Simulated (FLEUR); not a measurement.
# TbSF: which magnetic order is lowest

A self-consistent run ends on one state, which hangs on the start. Several orders of TbSF are started in FLEUR and their energies compared.

Program: FLEUR MaX-R8.1. Level of theory: PBE with U = 6 eV on Tb f; all-electron FLAPW, Dirac cores, scalar-relativistic bands. Results are calculated unless marked as measured.

### 1. The starting structure

It takes space group P4/nmm (No. 129, tetragonal). Conventional cell: a = 3.810 Å, b = 3.810 Å, c = 6.839 Å, α = 90.00°, β = 90.00°, γ = 90.00°. Nearest to Tb lie 4 F at 2.47 Å and 5 S at 2.83 to 2.85 Å. S has 5 Tb at 2.83 to 2.85 Å nearest. Nearest to F lie 4 Tb at 2.47 Å. Farther neighbours and most contacts between anions are not listed.

Coordinates:

```cif
data_structure
_symmetry_space_group_name_H-M 'P 1'
_symmetry_Int_Tables_number 1
_cell_length_a 3.8102
_cell_length_b 3.8102
_cell_length_c 6.8386
_cell_angle_alpha 90.000
_cell_angle_beta 90.000
_cell_angle_gamma 90.000
_cell_volume 99.28
loop_
_atom_site_label
_atom_site_type_symbol
_atom_site_fract_x
_atom_site_fract_y
_atom_site_fract_z
_atom_site_occupancy
Tb1 Tb 0.50000 0.00000 0.22887 1
Tb2 Tb 0.00000 0.50000 0.77113 1
S3 S 0.50000 0.00000 0.64610 1
S4 S 0.00000 0.50000 0.35390 1
F5 F 0.00000 0.00000 0.00000 1
F6 F 0.50000 0.50000 0.00000 1
```

### 2. Order 1, typed as ferro ++

The parallel start comes first: it shows whether parallel moments hold. The U counters the self-interaction that shrinks the moments of a localised shell.

The file n_mmp_mat seeds the f occupations with whole cubic orbitals by Hund's first rule, so that the U acts from the first pass. inpgen writes inp.xml from crystal.txt; cutoffs, mixing, functional, smearing and local orbitals are then set in the file. The k list default-1 (kpts.xml, not shown) is a Γ-centred 6×6×6 mesh; where the ranks do not divide the number of points, some are split in two of half the weight.

inp.xml reads:

```
<?xml version="1.0" encoding="UTF-8" standalone="no"?>
<fleurInput fleurInputVersion="0.39">
   <comment>
      TbSF
   </comment>
   <calculationSetup>
      <cutoffs Kmax="3.66" Gmax="11.0" GmaxXC="11.0" numbands="0"/>
      <scfLoop itmax="130" minDistance="0.0001" maxIterBroyd="15" imix="Anderson" alpha="0.05" precondParam="0.0" spinf="2.0" sdNocoIR="T"/>
      <coreElectrons ctail="T" frcor="F" kcrel="0" coretail_lmax="0"/>
      <xcFunctional name="pbe" relativisticCorrections="F"/>
      <magnetism jspins="2"/>
      <soc l_soc="F" theta="0.0" phi="0.0" spav="F"/>
      <expertModes spex="0" secvar="F"/>
      <geometryOptimization l_f="F" forcealpha="1.0" forcemix="BFGS" epsdisp="0.00001" epsforce="0.00001"/>
      <ldaU l_linMix="F" mixParam="0.05" spinf="1.0"/>
   </calculationSetup>
   <cell>
      <bzIntegration valenceElectrons="64.0" mode="hist" fermiSmearingEnergy="0.00293995">
         <kPointListSelection listName="default-1"/>
         <xi:include xmlns:xi="http://www.w3.org/2001/XInclude" href="kpts.xml"> </xi:include>
      </bzIntegration>
      <xi:include xmlns:xi="http://www.w3.org/2001/XInclude" href="sym.xml"> </xi:include>
      <bulkLattice scale="1.0">
         <bravaisMatrix>
            <row-1>    7.2002344799509199     0.0000000000000000     0.0000000000000000</row-1>
            <row-2>    0.0000000000000000     7.2002344799509199     0.0000000000000000</row-2>
            <row-3>    0.0000000000000000     0.0000000000000000    12.9230810756895576</row-3>
         </bravaisMatrix>
      </bulkLattice>
   </cell>
   <atomSpecies>
      <species name="Terbium (T6.002" element="Tb" atomicNumber="65">
         <mtSphere radius="2.8" gridPoints="925" logIncrement="0.014"/>
         <atomicCutoffs lmax="10" lnonsphr="8"/>
         <electronConfig flipSpins="F">
            <coreConfig>(1s1/2) (2s1/2) (2p1/2) (2p3/2) (3s1/2) (3p1/2) (3p3/2) (4s1/2) (3d3/2) (3d5/2) (4p1/2) (4p3/2) (4d3/2) (4d5/2)</coreConfig>
            <valenceConfig>(5s1/2) (5p1/2) (5p3/2) (6s1/2) (4f5/2) (4f7/2)</valenceConfig>
            <stateOccupation state="(4f5/2)" spinUp="3.0" spinDown="0.8571428571429"/>
            <stateOccupation state="(4f7/2)" spinUp="4.0" spinDown="1.1428571428571"/>
         </electronConfig>
         <energyParameters s="6" p="6" d="5" f="4"/>
         <ldaU l="3" U="6.0" J="0.0" l_amf="F"/>
         <lo type="SCLO" l="0" n="5" eDeriv="0"/>
         <lo type="SCLO" l="1" n="5" eDeriv="0"/>
      </species>
      <species name="Sulfur (S)" element="S" atomicNumber="16">
         <mtSphere radius="2.41" gridPoints="797" logIncrement="0.015"/>
         <atomicCutoffs lmax="10" lnonsphr="8"/>
         <electronConfig flipSpins="F">
            <coreConfig>(1s1/2) (2s1/2) (2p1/2) (2p3/2)</coreConfig>
            <valenceConfig>(3s1/2) (3p1/2) (3p3/2)</valenceConfig>
            <stateOccupation state="(3p1/2)" spinUp="0.666667" spinDown="0.666667"/>
            <stateOccupation state="(3p3/2)" spinUp="1.333333" spinDown="1.333333"/>
         </electronConfig>
         <energyParameters s="3" p="3" d="3" f="4"/>
      </species>
      <species name="Fluorine (F)" element="F" atomicNumber="9">
         <mtSphere radius="1.64" gridPoints="543" logIncrement="0.02"/>
         <atomicCutoffs lmax="6" lnonsphr="4"/>
         <electronConfig flipSpins="F">
            <coreConfig>(1s1/2)</coreConfig>
            <valenceConfig>(2s1/2) (2p1/2) (2p3/2)</valenceConfig>
            <stateOccupation state="(2p1/2)" spinUp="0.833333" spinDown="0.833333"/>
            <stateOccupation state="(2p3/2)" spinUp="1.666667" spinDown="1.666667"/>
         </electronConfig>
         <energyParameters s="2" p="2" d="3" f="4"/>
      </species>
   </atomSpecies>
   <atomGroups>
      <atomGroup species="Terbium (T6.002">
         <relPos label="                   1">1.000/4.000 -1.000/4.000 .2288700000</relPos>
         <relPos label="                   2">-1.000/4.000 1.000/4.000 -.2288700000</relPos>
         <force calculate="T" relaxXYZ="TTT"/>
      </atomGroup>
      <atomGroup species="Sulfur (S)">
         <relPos label="                   3">1.000/4.000 -1.000/4.000 -.3539000000</relPos>
         <relPos label="                   4">-1.000/4.000 1.000/4.000 .3539000000</relPos>
         <force calculate="T" relaxXYZ="TTT"/>
      </atomGroup>
      <atomGroup species="Fluorine (F)">
         <relPos label="                   5">-1.000/4.000 -1.000/4.000 .0000000000</relPos>
         <relPos label="                   6">1.000/4.000 1.000/4.000 .0000000000</relPos>
         <force calculate="T" relaxXYZ="TTT"/>
      </atomGroup>
   </atomGroups>
   <output dos="F" band="F" slice="F">
      <bandDOS minEnergy="-.5*Htr" maxEnergy="0.5*Htr" sigma="0.015" storeEVData="T"/>
      <plotting iplot="0" polar="F">
         <plot TwoD="T" vec1="  1.0  0.0  0.0" vec2="  0.0  1.0  0.0" vec3="  0.0  0.0  1.0" zero="  0.0  0.0  0.0" file="plot"/>
      </plotting>
      <moessbauerParams electricFieldGradient="F" isomerShift="F" coreHyperfine="F" valenceHyperfine="F"/>
   </output>
</fleurInput>
```

crystal.txt reads:

```
TbSF
&input film=F cartesian=F /
3.81020000000  0.00000000000  0.00000000000
0.00000000000  3.81020000000  0.00000000000
0.00000000000  0.00000000000  6.83860000000
1.8897261246
1.0 1.0 1.0

6
65 0.50000000000  0.00000000000  0.22887000000 : 6.002
65 0.00000000000  0.50000000000  0.77113000000 : 6.002
16 0.50000000000  0.00000000000  0.64610000000
16 0.00000000000  0.50000000000  0.35390000000
9 0.00000000000  0.00000000000  0.00000000000
9 0.50000000000  0.50000000000  0.00000000000

&kpt div1=6 div2=6 div3=6 gamma=T /
```

On the command line:

```sh
OMP_NUM_THREADS=1 inpgen -f crystal.txt > inpgen.log  # inp.xml is then edited as shown
OMP_NUM_THREADS=1 mpirun -n 4 fleur_MPI > fleur.log
```

The log of the run:

```text
Welcome to FLEUR        (www.flapw.de)
      MaX-Release 8.1          (www.max-centre.eu)

 ========== k-point set info ==========
 Selected k-point list: default-1
 k-point list type: mesh
 6 x 6 x 6
 Number of k points: 40

 ------------Calculation Setup---------------------------
 Number of MPI-tasks      :            4
 Number of PE/node        :            4
 Number of OMP-threads    :            1
 k-points in parallel     :            4
 pe's per k-point         :            1
 No of k-point loops      :           10
 Eigenvalue solver        :       lapack
 Number of basis functions:          604
 Approximate size of matrices (H+S) per k-point:         0.005 GB
 --------------------------------------------------------
 Iteration:     1   Distance:      35.55800415 me/bohr^3
 Iteration:     2   Distance:      32.62557896 me/bohr^3
 Iteration:     3   Distance:      31.93770058 me/bohr^3
 Iteration:     4   Distance:      25.48616967 me/bohr^3
 Iteration:     5   Distance:      10.53394741 me/bohr^3
 Iteration:     6   Distance:       3.69708480 me/bohr^3
 Iteration:     7   Distance:       2.58811950 me/bohr^3
 Iteration:     8   Distance:       1.08433505 me/bohr^3
 Iteration:     9   Distance:       0.61211195 me/bohr^3
 Iteration:    10   Distance:       0.34493957 me/bohr^3
 Iteration:    11   Distance:       0.10355261 me/bohr^3
 Iteration:    12   Distance:       0.06365001 me/bohr^3
 Iteration:    13   Distance:       0.03569662 me/bohr^3
 Iteration:    14   Distance:       0.00525960 me/bohr^3
 Iteration:    15   Distance:       0.00454371 me/bohr^3
 Iteration:    16   Distance:       0.00408051 me/bohr^3
 Iteration:    17   Distance:       0.00278806 me/bohr^3
 Iteration:    18   Distance:       0.00096677 me/bohr^3
 Iteration:    19   Distance:       0.00034957 me/bohr^3
 Iteration:    20   Distance:       0.00019115 me/bohr^3
 Iteration:    21   Distance:       0.00011860 me/bohr^3
 Iteration:    22   Distance:       0.00005769 me/bohr^3

 ********************************************************************
 Run finished successfully
 Stop message:
   all done
 ********************************************************************

--- out.xml (last complete iteration) ---
<iteration numberForCurrentRun="   22" overallNumber="   22">
         [... left out ...]
         <bandgap value="1.0901110159" units="eV"/>
         <sumValenceSingleParticleEnergies value="-10.7888806114" units="Htr"/>
         <FermiEnergy value="0.3007040192" units="Htr"/>
         <valenceDensity>
            <mtCharges spin="1">
               <mtCharge atomType="1" total="11.5029856" s="1.0740516" p="3.0226088" d="0.3795961" f="7.0113954"/>
               <mtCharge atomType="2" total="2.6039112" s="0.8271048" p="1.7515092" d="0.0206393" f="0.0033560"/>
               <mtCharge atomType="3" total="3.1762802" s="0.8909400" p="2.2822444" d="0.0026495" f="0.0003654"/>
            </mtCharges>
            <mtCharges spin="2">
               <mtCharge atomType="1" total="5.4823949" s="1.0672860" p="3.0059725" d="0.3287842" f="1.0648983"/>
               <mtCharge atomType="2" total="2.6409217" s="0.8299691" p="1.7877252" d="0.0190961" f="0.0030438"/>
               <mtCharge atomType="3" total="3.1867027" s="0.8916570" p="2.2921985" d="0.0024599" f="0.0003218"/>
            </mtCharges>
            <spinDependentCharge spin="1" total="38.0000047" interstitial="3.4336507" mtSpheres="34.5663540"/>
            <spinDependentCharge spin="2" total="25.9999953" interstitial="3.3799568" mtSpheres="22.6200386"/>
            <totalCharge value="64.0000000000"/>
         </valenceDensity>
         [... left out ...]
         <allElectronCharges>
            <spinDependentCharge spin="1" total="96.0000047" interstitial="3.4336738" mtSpheres="92.5663309"/>
            <spinDependentCharge spin="2" total="83.9999953" interstitial="3.3799813" mtSpheres="80.6200140"/>
            <totalCharge value="179.9999999763"/>
         </allElectronCharges>
         <magneticMomentsInMTSpheres units="muBohr">
            <globalMagMoment atomType="1" vec="0.00000   0.00000   6.02059"/>
            <localMagMoment atomType="1" vec="0.00000   0.00000   6.02059"/>
            <globalMagMoment atomType="2" vec="0.00000   0.00000  -0.03701"/>
            <localMagMoment atomType="2" vec="0.00000   0.00000  -0.03701"/>
            <globalMagMoment atomType="3" vec="0.00000   0.00000  -0.01042"/>
            <localMagMoment atomType="3" vec="0.00000   0.00000  -0.01042"/>
         </magneticMomentsInMTSpheres>
         <moessbauerParams unitsHFF="kG" unitsIS="e/bohr^3" unitsEFG="Htr/bohr^2">
         </moessbauerParams>
         <totalEnergy value="   -24436.8303000902" units="Htr">
            <sumOfEigenvalues value="   -14957.1514766502">
               <coreElectrons value="-14946.3625960388"/>
               <valenceElectrons value="-10.7888806114"/>
            </sumOfEigenvalues>
            <densityCoulombPotentialIntegral value="-40827.0447995944"/>
            <densityEffectivePotentialIntegral value="-41593.3749206670"/>
            <chargeDenXCDenIntegral value="-587.1093831558"/>
            <FockExchangeEnergyValence value="0.0000000000"/>
            <FockExchangeEnergyCore value="0.0000000000"/>
            <atomTypeDependentContributions atomType="1">
               <electronNucleiInteractionDifferentMTs value="28805.8977092111"/>
               <MadelungTerm value="-63.8226702182"/>
            </atomTypeDependentContributions>
            <atomTypeDependentContributions atomType="2">
               <electronNucleiInteractionDifferentMTs value="950.2600301576"/>
               <MadelungTerm value="-10.5445116680"/>
            </atomTypeDependentContributions>
            <atomTypeDependentContributions atomType="3">
               <electronNucleiInteractionDifferentMTs value="237.3355024125"/>
               <MadelungTerm value="-6.3300705140"/>
            </atomTypeDependentContributions>
            <dftUCorrection value="-1.7685330273"/>
            <tkbTimesEntropy value="0.0000010439"/>
            <freeEnergy value="-24436.8303011340"/>
            <extrapolationTo0K value="-24436.8303006121"/>
         </totalEnergy>
         <ldaUDensityMatrix>
            <densityMatrixFor spin="1" atomType="1" uIndex="1" l="3" U="6.00000000" J="0.00000000">
               (+1.00089,+0.00000) (+0.00000,+0.00000) (+0.00000,+0.00000) (+0.00000,+0.00000) (-0.00196,+0.00000) (+0.00000,+0.00000) (+0.00000,+0.00000)
               (+0.00000,+0.00000) (+1.00288,+0.00000) (+0.00000,+0.00000) (+0.00000,+0.00000) (+0.00000,+0.00000) (+0.00218,+0.00000) (+0.00000,+0.00000)
               (+0.00000,+0.00000) (+0.00000,+0.00000) (+1.00051,+0.00000) (+0.00000,+0.00000) (+0.00000,+0.00000) (+0.00000,+0.00000) (-0.00196,+0.00000)
               (+0.00000,+0.00000) (+0.00000,+0.00000) (+0.00000,+0.00000) (+1.00284,+0.00000) (+0.00000,+0.00000) (+0.00000,+0.00000) (+0.00000,+0.00000)
               (-0.00196,+0.00000) (+0.00000,+0.00000) (+0.00000,+0.00000) (+0.00000,+0.00000) (+1.00051,+0.00000) (+0.00000,+0.00000) (+0.00000,+0.00000)
               (+0.00000,+0.00000) (+0.00218,+0.00000) (+0.00000,+0.00000) (+0.00000,+0.00000) (+0.00000,+0.00000) (+1.00288,+0.00000) (+0.00000,+0.00000)
               (+0.00000,+0.00000) (+0.00000,+0.00000) (-0.00196,+0.00000) (+0.00000,+0.00000) (+0.00000,+0.00000) (+0.00000,+0.00000) (+1.00089,+0.00000)
            </densityMatrixFor>
            <densityMatrixFor spin="2" atomType="1" uIndex="1" l="3" U="6.00000000" J="0.00000000">
               (+0.01061,+0.00000) (+0.00000,+0.00000) (+0.00000,+0.00000) (+0.00000,+0.00000) (-0.00411,+0.00000) (+0.00000,+0.00000) (+0.00000,+0.00000)
               (+0.00000,+0.00000) (+0.50589,+0.00000) (+0.00000,+0.00000) (+0.00000,+0.00000) (+0.00000,+0.00000) (-0.49262,+0.00000) (+0.00000,+0.00000)
               (+0.00000,+0.00000) (+0.00000,+0.00000) (+0.00814,+0.00000) (+0.00000,+0.00000) (+0.00000,+0.00000) (+0.00000,+0.00000) (-0.00411,+0.00000)
               (+0.00000,+0.00000) (+0.00000,+0.00000) (+0.00000,+0.00000) (+0.01563,+0.00000) (+0.00000,+0.00000) (+0.00000,+0.00000) (+0.00000,+0.00000)
               (-0.00411,+0.00000) (+0.00000,+0.00000) (+0.00000,+0.00000) (+0.00000,+0.00000) (+0.00814,+0.00000) (+0.00000,+0.00000) (+0.00000,+0.00000)
               (+0.00000,+0.00000) (-0.49262,+0.00000) (+0.00000,+0.00000) (+0.00000,+0.00000) (+0.00000,+0.00000) (+0.50589,+0.00000) (+0.00000,+0.00000)
               (+0.00000,+0.00000) (+0.00000,+0.00000) (-0.00411,+0.00000) (+0.00000,+0.00000) (+0.00000,+0.00000) (+0.00000,+0.00000) (+0.01061,+0.00000)
            </densityMatrixFor>
         </ldaUDensityMatrix>
         <ldaUDensityMatrixConvergence>
            <distance spin="1" distance="0.000000"/>
            <distance spin="2" distance="0.000001"/>
         </ldaUDensityMatrixConvergence>
         <densityConvergence units="me/bohr^3">
            <chargeDensity spin="1" distance="0.0000252756"/>
            <chargeDensity spin="2" distance="0.0000470773"/>
            <overallChargeDensity distance="0.0000488064"/>
            <spinDensity distance="0.0000576906"/>
         </densityConvergence>
      </iteration>
```

Wall time 68 s (4 MPI ranks of Arm Neoverse V2, shared host); peak memory 0.33 GiB; 4.5 min of CPU time.

Spin moment in the muffin-tin sphere by atom:

| atom | spin moment in the muffin-tin sphere (μB) |
| --- | --- |
| Tb1 | 6.02 |
| Tb2 | 6.02 |
| S3 | -0.04 |
| S4 | -0.04 |
| F5 | -0.01 |
| F6 | -0.01 |

This step gave:

| Quantity | Value |
| --- | --- |
| free energy | -664960.0280 eV |
| program's band gap on this mesh (in a metal only a level spacing) | 1.090 eV |
| magnetization | 12 μB |
| final state | ferromagnetic |

After 22 cycles the largest moment stands at 6.02 μB.

[end of part 1 of 3]

[Logs and program files are shortened in this print: banners, set-up blocks, solver, clock and traceback lines can be left out without a mark of their own.]

[Logs are printed without paths, hosts, clocks, repeated set-up lines and the standing remarks that a program may print on its own settings, such as how far it seeks lower states.]

[Hosts, paths, dates, database ids (printed as entryN), source tags and the programs' standing remarks are cut or masked in the printed files.]

[Where a cell is said to come from a database of computed structures, the database is the Materials Project.]
